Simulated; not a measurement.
# Calculated records

Effective band structure of Li2MnSnS4. Symmetry: Pc, No. 7, monoclinic system. The conventional cell has a = 6.441 Å, b = 6.823 Å, c = 10.233 Å, α = 90.00°, β = 128.80°, γ = 90.00°. Nearest to Sn lie 4 S at 2.40 to 2.41 Å. Nearest to Mn lie 4 S at 2.39 to 2.41 Å. Nearest to S lie 1 Mn at 2.39 Å and 1 Sn at 2.41 Å and 2 Li at 2.42 to 2.44 Å. Nearest to S lie 1 Sn at 2.40 Å and 1 Mn at 2.41 Å and 2 Li at 2.43 to 2.45 Å. Nearest to S lie 1 Sn at 2.41 Å and 1 Mn at 2.41 Å and 2 Li at 2.44 to 2.47 Å. S has 1 Sn at 2.40 Å and 1 Mn at 2.41 Å and 2 Li at 2.44 Å nearest. Farther neighbours and most contacts between anions are not listed. The calculation used DFT, LDA, plane-wave PAW, default files, scalar-relativistic (and 1 further level or step), with cutoff 420 eV, 8×6×4 k-mesh, Fermi-Dirac occupations, smearing width 0.05 eV, collinear spin, photon energies (21.2, 60, 400, 1486.7, 5414.7) eV, gaussian fwhm 0.45 eV, lorentzian fwhm at zero 0.05 eV, sample temperature 300 K, light unpolarised, analyser angle 60 deg from the beam (unpolarised) or the polarisation (linear), emission gaussian fwhm 0.3 eV, DOS k mesh 10×8×6, DOS method tetrahedron, spectral half width 0.08 eV, supercell matrix ([0, 0, 1], [1, -1, 0], [2, 2, -1]), paw, starting moments on Mn, summing to 8 μB in one of its runs. The least gap of the main run, on its meshes and path is 0.87 eV. The weight of the stored levels near the edges (6 eV each way at most) held by levels of under half a state is 83 %, in 33.7 levels a point and the strongest listed peak within 13 eV of the zero, at 1486.7 eV is 12.3 eV binding, mostly S 3s. The strongest listed peak within 13 eV of the zero, at 21.2 eV is 2.4 eV binding, mostly S 3p and the Mn 3d centre of the filled part is -2.58 eV (5.5 states an atom). It took 2 runs, 29 min in all on 4 threads of Arm Neoverse N1, shared host (the runs of this entry). In Li2MnSnS4, 2 % of the unfolded weight of the stored levels near the edges (6 eV each way at most) lies in levels of weight 0.8 or more, which follow one band of the small cell, and 83 % in levels under 0.5 (counting the strongest levels, 40 or so a point); close or degenerate levels can share a band's weight without a visible splitting, and the cell has a gap of 0.87 eV. At 21.2 eV the valence spectrum has its highest listed peaks within 10.8 eV at 0.8 eV (S 3p), 2.4 eV (S 3p), 3.2 eV (S 3p) and 4.4 eV (S 3p). In doubt: warnings of the run leave room for a lower electronic state, so energies may not be the lowest and differences between runs may mislead. The run is spin-polarised, with a total moment of 10.00 μB a cell (absolute 10.03). The program's warnings: moment headroom below auto and other magnetic order. At 1486.7 eV the valence spectrum has its highest listed peak within 13 eV at 12.3 eV (S 3s), and the deeper Sn 4d line at 22.0 eV is higher still (without the spin–orbit splitting that a measurement shows). The metal moments are parallel here, while many such compounds order antiferromagnetically, which changes gaps and band edges. Spin–orbit coupling is left out, which matters for the heavy atoms here. Semilocal Kohn–Sham gaps are too small.

[Hosts, paths, dates, database ids (printed as entryN), source tags and the programs' standing remarks are cut or masked in the printed files.]

[Maps of the electrostatic potential energy from the program leave out the sawtooth potential of an applied field or a dipole correction, so their vacuum need not be flat; work functions include it.]
